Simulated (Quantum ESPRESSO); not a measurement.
# Li2O (Fm-3m): phonons by linear response, part 3 of 3

How does Li2O (Fm-3m) vibrate, and is this structure a minimum?

Quantum ESPRESSO 7.5; DFT LDA, scalar-relativistic, plane waves, PseudoDojo norm-conserving pseudopotentials.

So far, highest frequency (cm⁻¹): step 7 (interpolated phonon bands) 757. The relaxed cell has a = 4.491 Å (conventional setting).

### Step 9. Zone-centre analysis

A rigid shift of the crystal must cost nothing, but grids and finite bases break this; the acoustic sum rule is imposed before the matrix is diagonalised again. With Born charges the intensities follow, and the static dielectric tensor.

The input, dynmat.in:

```
&input
   fildyn = 'x.dyn1'
   asr = 'simple'
   fileig = 'dynmat.eig'
   lperm = .true.
/
```

Command:

```sh
dynmat.x -in dynmat.in > dynmat.out
```

Numbers of over 12 decimals in the logs are rounded to 6 here.

What it wrote:

```text
[banner, memory and clock lines left out]
Program DYNMAT v.7.5

     Reading Dynamical Matrix from file x.dyn1
     ...Force constants read
     ...epsilon and Z* read
     A direction for q was not specified:TO-LO splitting will be absent

     Polarizability (A^3 units)
     multiply by 0.612639 for Clausius-Mossotti correction
         3.418379    0.000000   -0.000000
         0.000000    3.418379   -0.000000
         0.000000   -0.000000    3.418379

     IR activities are in (D/A)^2/amu units

# mode   [cm-1]    [THz]      IR
    1     -0.00   -0.0000    0.0000
    2      0.00    0.0000    0.0000
    3      0.00    0.0000    0.0000
    4    481.04   14.4211    9.8109
    5    481.04   14.4211    9.8109
    6    481.04   14.4211    9.8109
    7    562.80   16.8723    0.0000
    8    562.80   16.8723    0.0000
    9    562.80   16.8723    0.0000

Electronic dielectric permittivity tensor (relative, adimensional)
         2.896851    0.000000   -0.000000
         0.000000    2.896851   -0.000000
         0.000000   -0.000000    2.896851

 ... with zone-center polar mode contributions
         6.889907    0.000000    0.000000
         0.000000    6.889907    0.000000
         0.000000    0.000000    6.889907

[end of the log left out, with the tail of the file of modes that dynmat.x writes under the same name]
```

Elapsed: 0.45 s, on 1 thread of Arm Neoverse V1, shared host.

This step gave:

- mean static dielectric constant: 6.890

Unit eigenvectors of the mass-weighted matrix after the sum rule; no LO-TO term. Modes at Γ, with each element's share of the kinetic energy:

| mode | frequency (cm⁻¹) | symmetry | Li % | O % |
| --- | --- | --- | --- | --- |
| 1 | 0.0 | acoustic | 46 | 54 |
| 2 | 0.0 | acoustic | 46 | 54 |
| 3 | 0.0 | acoustic | 46 | 54 |
| 4 | 481.0 | T1u | 54 | 46 |
| 5 | 481.0 | T1u | 54 | 46 |
| 6 | 481.0 | T1u | 54 | 46 |
| 7 | 562.8 | T2g | 100 | 0 |
| 8 | 562.8 | T2g | 100 | 0 |
| 9 | 562.8 | T2g | 100 | 0 |

Displacements in mode 6 (481.0 cm⁻¹), the largest set to 1:
```
Li1  0.15 -1.00  0.00
Li2  0.15 -1.00  0.00
O3  -0.13  0.87  0.00
```

Displacements in mode 8 (562.8 cm⁻¹), the largest set to 1:
```
Li1 -0.48 -0.37  1.00
Li2  0.48  0.37 -1.00
O3   0.00  0.00  0.00
```

Degenerate modes summed, no LO-TO term. Infrared lines, with heights relative to the strongest:

| position (cm⁻¹) | lines merged | label | IR intensity, relative |
| --- | --- | --- | --- |
| 481 | 3 | T1u | 100 |
| 563 | 3 | T2g | 0.0 |

Static dielectric tensor (ions relaxed, fixed cell):

```
6.89 0.00 0.00
0.00 6.89 0.00
0.00 0.00 6.89
```

The rule moves no optical mode by more than 0.1 cm⁻¹.

### Step 10. Sum rules set otherwise (asr crystal)

The rule can be imposed in more than one way; the choices should agree where the raw error is small.

The input, dynmat.in:

```
&input
   fildyn = 'x.dyn1'
   asr = 'crystal'
   fileig = 'dynmat.eig'
   lperm = .true.
/
```

Command:

```sh
dynmat.x -in dynmat.in > dynmat.out
```

What it wrote:

```text
[banner, memory and clock lines left out]
Program DYNMAT v.7.5

     Reading Dynamical Matrix from file x.dyn1
     ...Force constants read
     ...epsilon and Z* read
     Acoustic Sum Rule: || Z*(ASR) - Z*(orig)|| =    3.506561E-04
     Acoustic Sum Rule: ||dyn(ASR) - dyn(orig)||=    2.795607E-05
     A direction for q was not specified:TO-LO splitting will be absent

     Polarizability (A^3 units)
     multiply by 0.612639 for Clausius-Mossotti correction
         3.418379    0.000000   -0.000000
         0.000000    3.418379   -0.000000
         0.000000   -0.000000    3.418379

     IR activities are in (D/A)^2/amu units

# mode   [cm-1]    [THz]      IR
    1     -0.00   -0.0000    0.0000
    2     -0.00   -0.0000    0.0000
    3     -0.00   -0.0000    0.0000
    4    481.03   14.4209    9.8109
    5    481.03   14.4209    9.8109
    6    481.03   14.4209    9.8109
    7    562.81   16.8727    0.0000
    8    562.81   16.8727    0.0000
    9    562.81   16.8727    0.0000

Electronic dielectric permittivity tensor (relative, adimensional)
         2.896851    0.000000   -0.000000
         0.000000    2.896851   -0.000000
         0.000000   -0.000000    2.896851

 ... with zone-center polar mode contributions
         6.890069    0.000000   -0.000000
         0.000000    6.890069    0.000000
        -0.000000    0.000000    6.890069

[end of the log left out, with the tail of the file of modes that dynmat.x writes under the same name]
```

The job ended after 0.45 s (1 thread).

Zone-centre frequencies as printed; negative means imaginary. Modes:

| mode | frequency (cm⁻¹) |
| --- | --- |
| 1 | 0 |
| 2 | 0 |
| 3 | 0 |
| 4 | 481 |
| 5 | 481 |
| 6 | 481 |
| 7 | 562.8 |
| 8 | 562.8 |
| 9 | 562.8 |

Against the first rule no mode moves by more than 0.1 cm⁻¹.

### Step 11. Sum rules set otherwise (asr no)

Without the rule the raw error of the acoustic modes shows.

The input, dynmat.in:

```
&input
   fildyn = 'x.dyn1'
   asr = 'no'
   fileig = 'dynmat.eig'
   lperm = .true.
/
```

Command:

```sh
dynmat.x -in dynmat.in > dynmat.out
```

What it wrote:

```text
[banner, memory and clock lines left out]
Program DYNMAT v.7.5

     Reading Dynamical Matrix from file x.dyn1
     ...Force constants read
     ...epsilon and Z* read
     A direction for q was not specified:TO-LO splitting will be absent

     Polarizability (A^3 units)
     multiply by 0.612639 for Clausius-Mossotti correction
         3.418379    0.000000   -0.000000
         0.000000    3.418379   -0.000000
         0.000000   -0.000000    3.418379

     IR activities are in (D/A)^2/amu units

# mode   [cm-1]    [THz]      IR
    1      0.40    0.0119    0.0000
    2      0.40    0.0119    0.0000
    3      0.40    0.0119    0.0000
    4    481.04   14.4212    9.8117
    5    481.04   14.4212    9.8117
    6    481.04   14.4212    9.8117
    7    562.81   16.8727    0.0000
    8    562.81   16.8727    0.0000
    9    562.81   16.8727    0.0000

Electronic dielectric permittivity tensor (relative, adimensional)
         2.896851    0.000000   -0.000000
         0.000000    2.896851   -0.000000
         0.000000   -0.000000    2.896851

 ... with zone-center polar mode contributions
         6.890187    0.000000   -0.000000
         0.000000    6.890187    0.000000
        -0.000000    0.000000    6.890187

[end of the log left out, with the tail of the file of modes that dynmat.x writes under the same name]
```

Wall time 0.45 s (1 thread).

Read from the output:

* largest acoustic frequency at the zone centre before the sum rule: 0.4 cm⁻¹

Zone-centre frequencies as printed; negative means imaginary. Modes:

| mode | frequency (cm⁻¹) |
| --- | --- |
| 1 | 0.4 |
| 2 | 0.4 |
| 3 | 0.4 |
| 4 | 481 |
| 5 | 481 |
| 6 | 481 |
| 7 | 562.8 |
| 8 | 562.8 |
| 9 | 562.8 |

Against the first rule no mode moves by more than 0.5 cm⁻¹.

### Step 12. The LO-TO splitting (1 0 0)

A longitudinal polar mode sets up a macroscopic field that stiffens it; the term hangs on the direction from which q goes to zero.

The input, dynmat.in:

```
&input
   fildyn = 'x.dyn1'
   asr = 'simple'
   fileig = 'dynmat.eig'
   q(1) = 1.0
   q(2) = 0.0
   q(3) = 0.0
/
```

Command:

```sh
dynmat.x -in dynmat.in > dynmat.out
```

What it wrote:

```text
[banner, memory and clock lines left out]
Program DYNMAT v.7.5

     Reading Dynamical Matrix from file x.dyn1
     ...Force constants read
     ...epsilon and Z* read

     Polarizability (A^3 units)
     multiply by 0.612639 for Clausius-Mossotti correction
         3.418379    0.000000   -0.000000
         0.000000    3.418379   -0.000000
         0.000000   -0.000000    3.418379

     IR activities are in (D/A)^2/amu units

# mode   [cm-1]    [THz]      IR
    1     -0.00   -0.0000    0.0000
    2     -0.00   -0.0000    0.0000
    3     -0.00   -0.0000    0.0000
    4    481.04   14.4211    9.8109
    5    481.04   14.4211    9.8109
    6    562.80   16.8723    0.0000
    7    562.80   16.8723    0.0000
    8    562.80   16.8723    0.0000
    9    741.86   22.2404    9.8109

[end of the log left out, with the tail of the file of modes that dynmat.x writes under the same name]
```

Run time: 0.45 s. Hardware: 1 thread.

This step gave:

| Property | Result |
| --- | --- |
| highest mode moved by the LO-TO term | 741.9 cm⁻¹ |

Zone-centre frequencies as printed; negative means imaginary. Modes:

| mode | frequency (cm⁻¹) |
| --- | --- |
| 1 | 0 |
| 2 | 0 |
| 3 | 0 |
| 4 | 481 |
| 5 | 481 |
| 6 | 562.8 |
| 7 | 562.8 |
| 8 | 562.8 |
| 9 | 741.9 |

The field moves one mode, from 481 to 742 cm⁻¹; the others stay.

### Step 13. The dispersion under another sum rule (asr crystal)

The sum rule corrects the force constants themselves, so it can shift branches at any wavevector, low ones most.

The input, matdyn.in:

```
&input
   asr = 'crystal'
   flfrc = 'x.fc'
   flfrq = 'x.freq'
   flvec = 'x.modes'
   q_in_band_form = .true.
   q_in_cryst_coord = .true.
/
8
  0.0000000   0.0000000   0.0000000   8  ! GAMMA
 -0.0000000   0.5000000   0.5000000   8  ! X
 -0.0000000   0.6250000   0.3750000   1  ! U
 -0.3750000   0.3750000   0.0000000   8  ! K
  0.0000000   0.0000000   0.0000000   8  ! GAMMA
 -0.0000000   0.5000000   0.0000000   8  ! L
 -0.2500000   0.5000000   0.2500000   8  ! W
 -0.0000000   0.5000000   0.5000000   1  ! X
```

Command:

```sh
matdyn.x -in matdyn.in > matdyn.out
```

What it wrote:

```text
[banner, memory and clock lines left out]
Program MATDYN v.7.5

 mass for atomic type   1 not given; uses mass from file x.fc
 mass for atomic type   2 not given; uses mass from file x.fc
 Norm of the difference between old and new effective charges:    1e-07

 Norm of the difference between old and new force-constants:   3.49451e-06
```

It took 0.5 s on 1 thread.

At the labelled points the branches move by no more than 0.2 cm⁻¹.

### Step 14. A changed mass

Force constants don't depend on the masses, so an isotope effect costs no new response.

The input, matdyn.in:

```
&input
   asr = 'simple'
   flfrc = 'x.fc'
   flfrq = 'x.freq'
   flvec = 'x.modes'
   q_in_band_form = .true.
   q_in_cryst_coord = .true.
   amass(1) = 13.88
   amass(2) = 15.999
/
8
  0.0000000   0.0000000   0.0000000   8  ! GAMMA
 -0.0000000   0.5000000   0.5000000   8  ! X
 -0.0000000   0.6250000   0.3750000   1  ! U
 -0.3750000   0.3750000   0.0000000   8  ! K
  0.0000000   0.0000000   0.0000000   8  ! GAMMA
 -0.0000000   0.5000000   0.0000000   8  ! L
 -0.2500000   0.5000000   0.2500000   8  ! W
 -0.0000000   0.5000000   0.5000000   1  ! X
```

Command:

```sh
matdyn.x -in matdyn.in > matdyn.out
```

What it wrote:

```text
[banner, memory and clock lines left out]
Program MATDYN v.7.5
```

The job ended after 0.49 s (1 thread).

Matdyn.x, sum rule simple. Phonon branches along the path, in cm⁻¹:

| point | branch 1 | branch 2 | branch 3 | branch 4 | branch 5 | branch 6 | branch 7 | branch 8 | branch 9 |
| --- | --- | --- | --- | --- | --- | --- | --- | --- | --- |
| Γ | 0 | 0 | 0 | 398 | 398 | 398 | 412 | 412 | 635 |
| halfway | 153 | 153 | 298 | 312 | 398 | 398 | 422 | 422 | 611 |
| X | 187 | 218 | 218 | 384 | 384 | 441 | 441 | 489 | 535 |
| halfway | 189 | 227 | 231 | 377 | 401 | 438 | 438 | 482 | 526 |
| U | 194 | 251 | 264 | 357 | 415 | 429 | 452 | 466 | 505 |
| jump to K | 194 | 251 | 264 | 357 | 415 | 429 | 452 | 466 | 505 |
| halfway | 161 | 214 | 278 | 350 | 367 | 408 | 412 | 426 | 584 |
| Γ | 0 | 0 | 0 | 398 | 398 | 398 | 412 | 412 | 635 |
| halfway | 162 | 162 | 231 | 380 | 380 | 398 | 409 | 409 | 596 |
| L | 256 | 256 | 341 | 341 | 347 | 406 | 406 | 421 | 526 |
| halfway | 240 | 243 | 308 | 351 | 382 | 389 | 430 | 484 | 502 |
| W | 199 | 206 | 347 | 347 | 396 | 443 | 443 | 475 | 487 |
| halfway | 191 | 213 | 262 | 390 | 398 | 420 | 450 | 476 | 518 |
| X | 187 | 218 | 218 | 384 | 384 | 441 | 441 | 489 | 535 |

The phonon branches as a text plot (rows in cm⁻¹):

```
    622 |*******                   *********
    595 |       **              ***         *
    569 |         *           **             **
    542 |          ****                        **              **
    516 |              **** **                   *****       **
    489 |            ****  *                          ***********
    463 |          **    *****                      **    ****
    436 |       *****************                 **  ******* ***
    410 |*******  *    ******************************* **    *
    384 | ***   *********  *     *****  *******   ***************
    357 |    *  **       ** *******            ***** *******
    331 |                  *****                *****  *** *
    304 |     **           ***                 *    ***     *
    278 |       **         *    *            **
    251 |                **   **                *******      **
    225 |    *    *******       ***         *  *       **    ****
    198 |         ************               **         *********
    172 |       **            *****        **
    145 |  ** **                   **
    119 |    *                   ****    ***
     93 |  **                      **    **
     66 | *                          *  *
     40 | *                          *  *
     13 |*                            **
         Γ           X  U|K            Γ         L        W     X
```

The top of the path falls from 757 to 635 cm⁻¹, a ratio of 0.84; a mode of that atom alone would give 0.71.

### Step 15. Results

```
space group after relaxation                                       : Fm-3m
volume per atom                                                    : 7.55 Å³
gap on the k-mesh                                                  : 4.98 eV
highest optical zone-centre mode (no LO-TO term)                   : 562.8 cm⁻¹
lowest optical zone-centre mode                                    : 481.0 cm⁻¹
highest mode moved by the LO-TO term                               : 741.9 cm⁻¹
mean high-frequency dielectric constant                            : 2.90
largest Born charge in size (third of the trace)                   : 1.78 e
mean static dielectric constant                                    : 6.89
q mesh                                                             : 4×4×4
lowest mode on the q mesh (acoustic ones at the zone centre apart) : 193.1 cm⁻¹
zero-point energy per atom                                         : 85.2 meV
heat capacity at 300 K                                             : 16.9 J/(mol atoms K)
vibrational entropy at 300 K                                       : 11.4 J/(mol atoms K)
imaginary modes on the q mesh                                      : none
```

Li2O (Fm-3m) is dynamically stable on the 4×4×4 mesh; its spectrum reaches 757 cm⁻¹. At the LDA level the optical modes of Li2O (Fm-3m) at the zone centre (no LO-TO term) run from 481 to 563 cm⁻¹. Along the directions run, the highest mode that the macroscopic field moves lies at 742 cm⁻¹. Lattice motion raises the mean dielectric constant from 2.897 to 6.890. The Born charge of O is -1.778 e against a formal charge of -2, somewhat under it. Of the 6 optical modes, 3 are infrared active alone and 3 are Raman active alone; inversion symmetry keeps the two sets apart. These are harmonic frequencies at zero temperature: anharmonic shifts and linewidths and thermal expansion are left out.

Computed beside measured:

```
              quantity  measured  LDA PseudoDojo norm-conserving, Quantum ESPRESSO
Raman mode, T2g (cm⁻¹)       520                                      563 (+8.2 %)
```

Measured values from arxiv:2306.08735 (2023).

**Verdict.** The Raman mode is off by +8.2 %: a clear miss. The grades are ours: good and fair within 3 and 7 % for the Raman mode. Zero-point motion and thermal expansion are not in the computed Raman mode.

[Host names and launcher messages were left out of these logs when they were recorded.]

[Logs are printed without paths, hosts, clocks, repeated set-up lines and the standing remarks that a program may print on its own settings, such as how far it seeks lower states.]

[Hosts, paths, dates, database ids (printed as entryN), source tags and the programs' standing remarks are cut or masked in the printed files.]
